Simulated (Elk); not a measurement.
**SrTiO3 (Tausonite): optical spectra by all-electron TDDFT kernels and BSE**

Can a cheap TDDFT kernel stand in for the Bethe-Salpeter equation in SrTiO3 (Tausonite)?

Main program and level: Elk 11.2.3 (patched build); PBE with a scissors shift, linear response and BSE, all-electron APW+lo.

This is a report of a sequence of runs, with most program output left out.

## 1. The structure

The structure is cubic, space group Pm-3m (No. 221). The conventional cell has a = 3.905 Å, b = 3.905 Å, c = 3.905 Å, α = 90.00°, β = 90.00°, γ = 90.00°. Nearest to Sr lie 12 O at 2.76 Å. Ti has 6 O at 1.95 Å nearest. Nearest to O lie 2 Ti at 1.95 Å and 4 Sr at 2.76 Å. Farther neighbours and most contacts between anions are not listed.

The cell and positions come from the Crystallography Open Database and are kept as given unless a step says otherwise.

## 2. Ground state

The input, elk.in:

```
tasks
  0

xctype
  20

rgkmax
  8.5

gmaxvr
  18.0

lmaxapw
  10

lmaxo
  8

nxlo
  2

lorbcnd
  .true.

autolinengy
  .true.

tshift
  .false.

ngridk
  6 6 6

swidth
  0.0005

maxscl
  80

sppath
  './'

avec
  7.3799096400 0.0000000000 0.0000000000
  0.0000000000 7.3799096400 0.0000000000
  0.0000000000 0.0000000000 7.3799096400

atoms
  3
  'Sr.in'
  1
  0.5000000000 0.5000000000 0.5000000000
  'Ti.in'
  1
  0.0000000000 0.0000000000 0.0000000000
  'O.in'
  3
  0.5000000000 0.0000000000 0.0000000000
  0.0000000000 0.5000000000 0.0000000000
  0.0000000000 0.0000000000 0.5000000000
```

Run with:

```console
OMP_NUM_THREADS=4 elk > log
```

Elapsed: 64 s, on 4 threads of Arm Neoverse V1, shared host; peak memory 0.4 GiB; 3.9 min of CPU time.

Gap 1.88 eV, least direct gap 2.24 eV on this mesh.

## 3. TB09 potential

The TB09 potential is fitted to give wider gaps than a GGA at the cost of a density functional; the difference of the two least direct gaps sets the scissors shift.

Edit elk.in of step 2 so:

```diff
@@ -4,3 +4,3 @@
 xctype
-  20
+  100 208 12
 
@@ -18,9 +18,3 @@
 
-nxlo
-  2
-
 lorbcnd
-  .true.
-
-autolinengy
   .true.
@@ -37,3 +31,12 @@
 maxscl
-  80
+  35
+
+mixtype
+  3
+
+epspot
+  1.e-5
+
+epsengy
+  1.0
```

Run with:

```console
OMP_NUM_THREADS=4 elk > log
```

It took 3 min on 4 threads; peak memory 0.41 GiB.

Gap 2.66 eV, least direct gap 3.07 eV on this mesh. The potential's own target was not met, but the gap had settled. The shift taken is 0.830 eV.

## 4. Shifted mesh for spectra

Spectra converge faster on a mesh shifted off the symmetry points, so the states are solved again there.

Edit elk.in of step 3 so:

```diff
@@ -4,3 +4,3 @@
 xctype
-  100 208 12
+  20
 
@@ -18,3 +18,9 @@
 
+nxlo
+  2
+
 lorbcnd
+  .true.
+
+autolinengy
   .true.
@@ -25,3 +31,3 @@
 ngridk
-  6 6 6
+  4 4 4
 
@@ -31,12 +37,9 @@
 maxscl
-  35
+  80
 
-mixtype
-  3
+vkloff
+  0.05 0.15 0.25
 
-epspot
-  1.e-5
-
-epsengy
-  1.0
+nempty
+  10
```

Run with:

```console
OMP_NUM_THREADS=4 elk > log
```

Elapsed: 3.1 min, on 4 threads; peak memory 0.51 GiB; 12 min of CPU time.

Gap 1.94 eV, least direct gap 2.32 eV on this mesh.

## 5. Independent particles

The simplest spectrum: a sum over transitions, no local fields.

Edit elk.in of step 4 so:

```diff
@@ -1,3 +1,4 @@
 tasks
-  0
+  120
+  121
 
@@ -33,8 +34,2 @@
 
-swidth
-  0.0005
-
-maxscl
-  80
-
 vkloff
@@ -44,2 +39,20 @@
   10
+
+swidth
+  0.00551
+
+scissor
+  0.03051
+
+gmaxrf
+  2.5
+
+wplot
+  241 100 0
+  0.0 0.4434
+
+optcomp
+  1 1
+  2 2
+  3 3
```

Run with:

```console
OMP_NUM_THREADS=4 elk > log
```

It took 6 s on 4 threads; peak memory 0.27 GiB; 23 s of CPU time.

ε(0) = 5.80, tallest peak 9.26 at 5.01 eV.

## 6. RPA with local fields

Local fields come in through the Hartree kernel.

Edit elk.in of step 5 so:

```diff
@@ -1,4 +1,3 @@
 tasks
-  120
-  121
+  320
 
@@ -47,3 +46,3 @@
 gmaxrf
-  2.5
+  1.5
 
@@ -57,2 +56,5 @@
   3 3
+
+fxctype
+  1
```

Run with:

```console
OMP_NUM_THREADS=4 elk > log
```

The job ended after 43 s (4 threads; peak memory 0.31 GiB; 2.7 min of CPU time).

ε(0) = 5.67, tallest peak 8.93 at 5.06 eV.

## 7. Bootstrap kernel

The bootstrap kernel is long-ranged and tied to the screening, and can bind an exciton.

Edit elk.in of step 6 so:

```diff
@@ -58,3 +58,3 @@
 fxctype
-  1
+  210
```

Run with:

```console
OMP_NUM_THREADS=4 elk > log
```

Run time: 43 s. Hardware: 4 threads; peak memory 0.31 GiB.

ε(0) = 6.47, tallest peak 12.4 at 4.91 eV.

## 8. Adiabatic LDA kernel

A local kernel lacks the 1/q² term that binds excitons in a solid.

Edit elk.in of step 7 so:

```diff
@@ -58,3 +58,3 @@
 fxctype
-  210
+  3
```

Run with:

```console
OMP_NUM_THREADS=4 elk > log
```

Run time: 46 s. Hardware: 4 threads; peak memory 0.31 GiB; 2.8 min of CPU time.

ε(0) = 5.73, tallest peak 9.00 at 5.06 eV.

## 9. Inverse dielectric matrix

The static inverse dielectric matrix screens the electron-hole attraction in the next steps.

Edit elk.in of step 8 so:

```diff
@@ -1,3 +1,3 @@
 tasks
-  320
+  180
 
@@ -46,3 +46,3 @@
 gmaxrf
-  1.5
+  2.5
 
@@ -56,5 +56,2 @@
   3 3
-
-fxctype
-  3
```

Run with:

```console
OMP_NUM_THREADS=4 elk > log
```

Wall time 14 min (4 threads); peak memory 0.31 GiB; 55 min of CPU time.

## 10. BSE

Light makes an electron and a hole together. The Bethe-Salpeter equation adds their screened attraction and their exchange, in a window of bands around the gap.

Edit elk.in of step 9 so:

```diff
@@ -1,3 +1,5 @@
 tasks
-  180
+  185
+  186
+  187
 
@@ -57,2 +59,8 @@
 
+nvbse
+  4
+
+ncbse
+  4
+
 sppath
```

Run with:

```console
OMP_NUM_THREADS=4 elk > log
```

Elapsed: 3.4 min, on 4 threads; peak memory 0.34 GiB.

ε(0) = 4.10, tallest peak 10.6 at 4.26 eV; lowest state 2.669 eV.

The ε₂, BSE has structure finer than the step of the table below, so its rows give means over 0.5 eV, whole bins alone (the curve runs from 0 to 12.0 eV). Peaks (eV: height): 2.80: 5.45, 4.26: 10.6, 5.11: 5.27.

Broadening 0.15 eV; scissors 0.83 eV from TB09; shifted mesh; transition window only; mean of xx, yy and zz. Limits: finite bands, cutoff and mesh; coarse k mesh; exciton not shown settled in the k mesh. The ε₂, BSE by photon energy; means over each step:

photon energy (eV), ε₂, BSE and a bar:
```
      0.5        0.0 
      1.0        0.1 
      1.5        0.2 #
      2.0        0.4 ##
      2.5        2.3 ##########
      3.0        5.0 ######################
      3.5        2.9 #############
      4.0        6.5 #############################
      4.5        6.8 ##############################
      5.0        4.4 ####################
      5.5        3.5 ###############
      6.0        1.9 ########
      6.5        2.4 ##########
      7.0        1.6 #######
      7.5        0.9 ####
      8.0        0.5 ##
      8.5        0.2 #
      9.0        0.2 #
      9.5        0.2 #
     10.0        0.1 
     10.5        0.1 
     11.0        0.1 
     11.5        0.0
```

## 11. BSE, triplet (no exchange term)

Edit elk.in of step 10 so:

```diff
@@ -65,2 +65,5 @@
 
+hxbse
+  .false.
+
 sppath
```

Run with:

```console
OMP_NUM_THREADS=4 elk > log
```

Elapsed: 2.5 min, on 4 threads; peak memory 0.32 GiB.

The lowest triplet lies at 2.654 eV; without spin-orbit coupling triplets are dark, so no spectrum is read.

## 12. BSE, no direct term

Edit elk.in of step 11 so:

```diff
@@ -65,3 +65,3 @@
 
-hxbse
+hdbse
   .false.
```

Run with:

```console
OMP_NUM_THREADS=4 elk > log
```

Wall time 66 s (4 threads); peak memory 0.34 GiB; 5.3 min of CPU time.

ε(0) = 3.47, tallest peak 8.15 at 5.06 eV; lowest state 3.152 eV.

## 13. BSE, fewer transitions

Edit elk.in of step 12 so:

```diff
@@ -60,9 +60,6 @@
 nvbse
-  4
+  3
 
 ncbse
-  4
-
-hdbse
-  .false.
+  3
```

Run with:

```console
OMP_NUM_THREADS=4 elk > log
```

Run time: 2.7 min. Hardware: 4 threads; peak memory 0.33 GiB.

ε(0) = 3.04, tallest peak 9.31 at 4.26 eV; lowest state 2.678 eV.

## 14. BSE, beyond Tamm-Dancoff

Edit elk.in of step 13 so:

```diff
@@ -60,6 +60,9 @@
 nvbse
-  3
+  4
 
 ncbse
-  3
+  4
+
+bsefull
+  .true.
```

Run with:

```console
OMP_NUM_THREADS=4 elk > log
```

Elapsed: 5.7 min, on 4 threads; peak memory 0.39 GiB.

ε(0) = 4.10, tallest peak 10.6 at 4.21 eV; lowest state 2.669 eV.

## 15. BSE, more valence bands than there are

Edit elk.in of step 14 so:

```diff
@@ -60,3 +60,3 @@
 nvbse
-  4
+  200
 
@@ -64,5 +64,2 @@
   4
-
-bsefull
-  .true.
```

Run with:

```console
OMP_NUM_THREADS=4 elk > log
```

Wall time 0.79 s (4 threads); peak memory 0.14 GiB.

The run stopped with an error after 0.79 s.

The program's words: Error(genidxbse): not enough valence states, reduce nvbse

The fault put into this input: more valence bands than there are.

## 16. The spectra together

All on the shifted 4×4×4 mesh, broadened by 0.15 eV. Times are wall times on 4 threads of Arm Neoverse V1, shared host, good to a factor of about two. BSE times leave out the screening step.

```csv
level,ε(0),tallest peak (eV),height,lowest state (eV),binding (eV),time
independent particles,5.80,5.01,9.26,-,-,6 s
RPA with local fields,5.67,5.06,8.93,-,-,43 s
bootstrap kernel,6.47,4.91,12.4,-,-,43 s
adiabatic LDA kernel,5.73,5.06,9.00,-,-,46 s
BSE,4.10,4.26,10.6,2.669,0.479,3.4 min
"BSE, triplet (no exchange term)",-,-,-,2.654,0.494,2.5 min
"BSE, no direct term",3.47,5.06,8.15,3.152,-0.004,66 s
"BSE, fewer transitions",3.04,4.26,9.31,2.678,0.471,2.7 min
"BSE, beyond Tamm-Dancoff",4.10,4.21,10.6,2.669,0.480,5.7 min
```

## 17. What came out

* PBE gap: 1.88 eV
* TB09 gap: 2.66 eV (loop not fully converged; the shift rests on it)
* lowest exciton, BSE: 2.67 eV (not settled in the k mesh)
* kernel nearest to BSE: bootstrap kernel

**Reading.** Judged by the weight under ε₂ up to 1 eV above the direct gap, bootstrap kernel comes nearest to BSE (76 % of it); the others hold 52 % (independent particles), 50 % (adiabatic LDA kernel) and 49 % (RPA with local fields). BSE puts the lowest exciton at 2.67 eV, 0.48 eV under the least direct gap on this mesh; one mesh cell's Coulomb term is 0.46 eV, so the binding is not shown settled. Local fields lower ε(0) from 5.80 to 5.67. BSE gives 4.10 from its narrow window of bands, against 3.47 without the direct term. No kernel puts its tallest peak under the direct gap; smaller peaks under it are not judged by this test. The variant «triplet (no exchange term)» moves the lowest state by −0.015 eV. The variant «no direct term» moves the lowest state by +0.483 eV. The variant «fewer transitions» moves the lowest state by +0.009 eV. The variant «beyond Tamm-Dancoff» moves the lowest state by under 1 meV. The mesh is coarse, so peak shapes are jagged and only trends between levels carry over. The shifted mesh breaks the symmetry, so axes that should agree can differ.

[Paths, hosts, dates, memory and timing lines, banners, echoed tables and standing remarks are left out of the program output.]

[Logs are printed without paths, hosts, clocks, repeated set-up lines and the standing remarks that a program may print on its own settings, such as how far it seeks lower states.]

[Runs of the session that timed out or met a known fault of the program may be left out.]

[Hosts, paths, dates, database ids (printed as entryN), source tags and the programs' standing remarks are cut or masked in the printed files.]
